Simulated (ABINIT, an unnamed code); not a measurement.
# Do two plane-wave codes agree on Ag2S (P2_1/c)?, part 2 of 2

Aim: repeat a many-body step on Ag2S (P2_1/c) in a second program.

ABINIT 10.8.3 and the unnamed code; LDA and many-body steps on it, plane waves. Known limits of the many-body steps: not at the basis limit; mesh may overstate the screening; d shell near the gap, gap tends to lie low; no spin-orbit coupling; coarse k mesh.

So far. Step 4 (ABINIT, norm-conserving, Godby-Needs plasmon pole): The gap on the mesh goes from 0.60 eV to 0.96 eV, a correction of +0.36 eV. Step 5 (unnamed code, norm-conserving, Godby-Needs plasmon pole): Against G0W0 in ABINIT (2×2×2 mesh, 238 bands, screening to 114.3 eV, Godby-Needs plasmon pole), the gap moves by +0.020 eV.

In doubt: one-shot GW on d or f shells is unsure (steps 5, 6, 7), so the values of those runs are not to be relied on.

## Step 6: unnamed code, PAW, contour deformation

This step: G0W0 on LDA, plane waves, PAW.

input.yaml reads:

```yaml
crystal:
  lattice:
    - [4.231, 0.0, 0.0]
    - [0.0, 6.93, 0.0]
    - [-2.9302236439, 0.0, 7.7552644279]
  atoms:
    - { symbol: Ag, position: [0.4562, 0.9831, 0.6925] }
    - { symbol: Ag, position: [0.5438, 0.4831, 0.8075] }
    - { symbol: Ag, position: [0.5438, 0.0169, 0.3075] }
    - { symbol: Ag, position: [0.4562, 0.5169, 0.1925] }
    - { symbol: Ag, position: [0.8535, 0.6787, 0.5638] }
    - { symbol: Ag, position: [0.1465, 0.1787, 0.9362] }
    - { symbol: Ag, position: [0.1465, 0.3213, 0.4362] }
    - { symbol: Ag, position: [0.8535, 0.8213, 0.0638] }
    - { symbol: S, position: [0.2388, 0.762, 0.8694] }
    - { symbol: S, position: [0.7612, 0.262, 0.6306] }
    - { symbol: S, position: [0.7612, 0.238, 0.1306] }
    - { symbol: S, position: [0.2388, 0.738, 0.3694] }
kpoints:
  mp_grid: { grid: [2, 2, 2] }
hamiltonian:
  xc: lda
scf:
  occupations: { method: fixed }
gw:
  n_empty_bands: 150
  ecut_chi: 114.29
  qp_bands: [v2, c2]
  qp_kpoints: [[0.0, 0.0, 0.0]]
  screening: { model: contour_deformation }
```

The run is started by

```bash
> dft run input.yaml --threads 16 --pin off --max-ram 29491MiB --backend cpu --events-out ev --progress --plain --runs-dir out
```

Numbers of over 12 decimals in the logs are rounded to 6 here.

The log of the run:

```text
[...]
Crystal: 12 atoms, lattice volume = 227.391 Å³
Basis set: ecut = 420 eV, 4439 PW (Γ)
Bands: 106, of which v1, the nominal top of the filled ones, is band 88 counted from 1 (87 counted from 0)
Symmetry: 4 space group operations
[...]
k-points: 8
[...]
SCF iter   1: F=—  HF=-63142.105773 eV  |F-HF|=—  |Δ(HF+E_count)|=         —  Δρ=1.29e-2  dr2=3.35e-1  ethr=1.77e-3  ⟨swp⟩=4.2  Hψ=2421  notcnv=0  defer=117
[...]
SCF iter   8: F=-63142.008385 eV  HF=-63142.008385 eV  |F-HF|=7.61e-9  |Δ(HF+E_count)|=   1.36e-8  Δρ=2.80e-6  dr2=2.19e-8  ethr=5.68e-11  ⟨swp⟩=8.8  Hψ=3078  notcnv=0
SCF 1 converged in 8 iterations: F = -63142.008385 eV  dr2 = 2.19e-8
[...]
NSCF: frozen V_eff on 8 k-points
G₀W₀ screening: q 1/8
[... further progress lines ...]
[...]
SCF converged after 8 iterations
Free energy (F): -63142.008385 eV
[...]
Internal energy: -63142.008385 eV  (E = F + TS)
E sigma→0 (E₀):  -63142.008385 eV
Fermi energy:    11.715018 eV
[...]
--- Band table (eV; the first three rows and the last of 8) ---
  k-point 0: bands = [... 84 lower, 11.0073, 11.1628, 11.6416, 11.7150, 12.3147, 12.5830, 14.0756, 14.5594, ... 14 higher]
  k-point 1: bands = [... 84 lower, 11.0235, 11.0235, 11.4416, 11.4416, 13.2153, 13.2153, 14.0889, 14.0889, ... 14 higher]
  k-point 2: bands = [... 84 lower, 11.1957, 11.1957, 11.6424, 11.6424, 12.8141, 12.8141, 13.2035, 13.2035, ... 14 higher]
  k-point 7: bands = [... 84 lower, 11.0221, 11.0221, 11.0953, 11.0953, 13.9397, 13.9397, 14.5769, 14.5769, ... 14 higher]
--- G₀W₀: contour deformation, 7 samples at zero and on the imaginary axis and 1 off it, 8 q-points, 150 empty bands' worth ---
[...]
0    87     11.6416   -26.3815     3.7811   -22.9380  0.7228    11.9758    11.9794  root
     0    88     11.7150   -25.2696     3.1895   -22.4814  0.7297    12.1120    12.1163  root
     0    89     12.3147   -20.2561    -1.1978   -22.1754  0.7397    13.0451    13.0361  root
     0    90     12.5830   -11.1213    -3.2461   -15.1845  0.7644    13.4139    13.4002  root
```

Wall time 27 s (16 threads of Arm Neoverse V1, shared host); peak memory 1.8 GiB.

This step gave:

| Quantity | Value |
| --- | --- |
| G0W0 gap on the points computed | 0.9198 eV |
| starting gap on the mesh | 0.5997 eV |
| Z at the valence top | 0.7297 |
| Z at the conduction bottom | 0.7397 |
| k of the valence top | 0, 0, 0 |
| k of the conduction bottom | 0, 0, 0 |
| gap by the linearised equation | 0.9331 eV |

Against G0W0 in ABINIT (2×2×2 mesh, 238 bands, screening to 114.3 eV, Godby-Needs plasmon pole), the gap moves by −0.042 eV.

## Step 7: unnamed code, norm-conserving, contour deformation

This step: G0W0 on LDA, plane waves, norm-conserving pseudopotentials.

input.yaml: that of step 6 with these lines changed.

```diff
@@ -22,2 +22,3 @@
   xc: lda
+  pseudopotentials: { kind: nc, accuracy: standard }
 scf:
@@ -30 +31,4 @@
   screening: { model: contour_deformation }
+  pair_densities: pseudo
+basis:
+  ecutwfc: 1061.24
```

The log of the run:

```text
[...]
Crystal: 12 atoms, lattice volume = 227.391 Å³
Basis set: ecut = 1061.24 eV, 17831 PW (Γ)
Bands: 106, of which v1, the nominal top of the filled ones, is band 88 counted from 1 (87 counted from 0)
Symmetry: 4 space group operations
[...]
k-points: 8
[...]
k-point 7: bands = [... 84 lower, 11.0788, 11.0788, 11.1518, 11.1518, 13.9951, 13.9951, 14.6332, 14.6332, ... 14 higher]
[...]
0    87     11.6991   -22.9969     3.8630   -19.1075  0.7219    11.6726    11.6727  root
     0    88     11.7715   -21.9614     3.2675   -18.7236  0.7287    11.8012    11.8012  root
     0    89     12.3716   -16.8759    -1.1227   -18.3899  0.7387    12.7676    12.7629  root
     0    90     12.6388    -9.4421    -3.2043   -13.3384  0.7635    13.3416    13.3308  root
[key lines of the parts left out:]
SCF converged after 8 iterations
Free energy (F): -34941.521285 eV
Fermi energy:    11.771514 eV
```

Wall time 44 s (16 threads); peak memory 4.6 GiB.

Numbers from this step:

```
G0W0 gap on the points computed : 0.9616 eV
starting gap on the mesh        : 0.6001 eV
k of the valence top            : 0, 0, 0
k of the conduction bottom      : 0, 0, 0
gap by the linearised equation  : 0.9664 eV
```

Against G0W0 in the unnamed code (2×2×2 mesh, 238 bands, screening to 114.29 eV, contour deformation), the gap moves by +0.042 eV.

## Step 8: Side by side

Times are wall times on the hardware named with each run, good to a factor of about two. A run's time includes the screening step that it read.

```tsv
run	mesh	bands	screening cutoff (eV)	DFT gap (eV)	gap on the mesh (eV)	direct (eV)	ε∞ used	time
ABINIT, norm-conserving, Godby-Needs plasmon pole	2×2×2	238	114.3	0.599	0.962	0.962	30.53	-
unnamed code, norm-conserving, Godby-Needs plasmon pole	2×2×2	238	114.29	0.600	0.982	-	26.49	34 s
unnamed code, PAW, contour deformation	2×2×2	238	114.29	0.600	0.920	-	26.48	27 s
unnamed code, norm-conserving, contour deformation	2×2×2	238	114.29	0.600	0.962	-	26.49	44 s
```

## Step 9: Results

```
ABINIT, norm-conserving, Godby-Needs plasmon pole : 0.962 eV
unnamed code, norm-conserving, Godby-Needs plasmon pole : 0.982 eV
unnamed code, PAW, contour deformation                  : 0.920 eV
unnamed code, norm-conserving, contour deformation      : 0.962 eV
known limits                                      : not at the basis limit; mesh may overstate the screening; d shell near the gap, gap tends to lie low; no spin-orbit coupling; coarse k mesh
```

In words: unnamed code, norm-conserving, Godby-Needs plasmon pole lies +0.020 eV from ABINIT, norm-conserving, Godby-Needs plasmon pole; the starts differ by +0.001 eV and the shifts by +0.019 eV. The unnamed code, PAW, contour deformation lies −0.042 eV from ABINIT, norm-conserving, Godby-Needs plasmon pole; the starts differ by +0.001 eV and the shifts by −0.043 eV. The unnamed code solves the quasiparticle equation for its root while ABINIT linearises it; linearised, the unnamed code gives 0.933 eV, −0.029 eV from ABINIT. The unnamed code, norm-conserving, contour deformation lies −0.0004 eV from ABINIT, norm-conserving, Godby-Needs plasmon pole; the starts differ by +0.001 eV and the shifts by −0.002 eV. The unnamed code solves the quasiparticle equation for its root while ABINIT linearises it; linearised, the unnamed code gives 0.966 eV, +0.004 eV from ABINIT. Rows with PAW differ in potentials and in the treatment of core-valence exchange; only pairs with norm-conserving files and the same frequency model test the programs themselves. The unnamed code builds its density on the GW mesh itself and its time holds the whole chain; ABINIT read a density from a denser mesh. Bands and cutoff are finite, so the gap is not at the basis limit. The miss can reach some tenths of an eV and take either sign; the mesh is an error of its own. In the G0W0 runs levels were corrected at 1 k point alone, so a gap called «on the mesh» is the least over those, and an edge elsewhere would be missed. Mesh or cutoff lie under what a gap needs, so these runs test behaviour and cost; their gaps are not to be quoted. The 2×2×2 mesh is coarse for this cell (its supercell is 8 Å along the shortest edge). The RPA ε∞ on it, from the LDA start, is 19.82, 25.30 and 34.34; such meshes misread the long-range screening, most where the gap is narrow. The RPA ε∞ on this mesh reaches over 25; with a narrow direct gap a coarse mesh can overstate it, and the correction is then too small. A d shell, filled or nearly so, lies near the gap. One-shot GW converges very slowly in bands there, not always from below, and on a semilocal start the gap tends to come out low; starts rich in exact exchange can overshoot instead. The many-body steps are scalar-relativistic: spin-orbit coupling is not in them.

[Paths, hosts, dates, memory and timing lines, banners, echoed tables and standing remarks are left out of the program output.]

[Logs are printed without paths, hosts, clocks, repeated set-up lines and the standing remarks that a program may print on its own settings, such as how far it seeks lower states.]

[Runs of the session that timed out or met a known fault of the program may be left out.]

[Hosts, paths, dates, database ids (printed as entryN), source tags and the programs' standing remarks are cut or masked in the printed files.]

[G0W0 gaps are taken among the corrected bands and points alone; a level outside them can change the order at an edge.]

[Where the unnamed code stands beside ABINIT at settings called matched, ABINIT's density can come from a denser mesh and the files from another edition; pairs whose starting gaps differed by over 0.03 eV were left out, so agreement reads better than it is.]
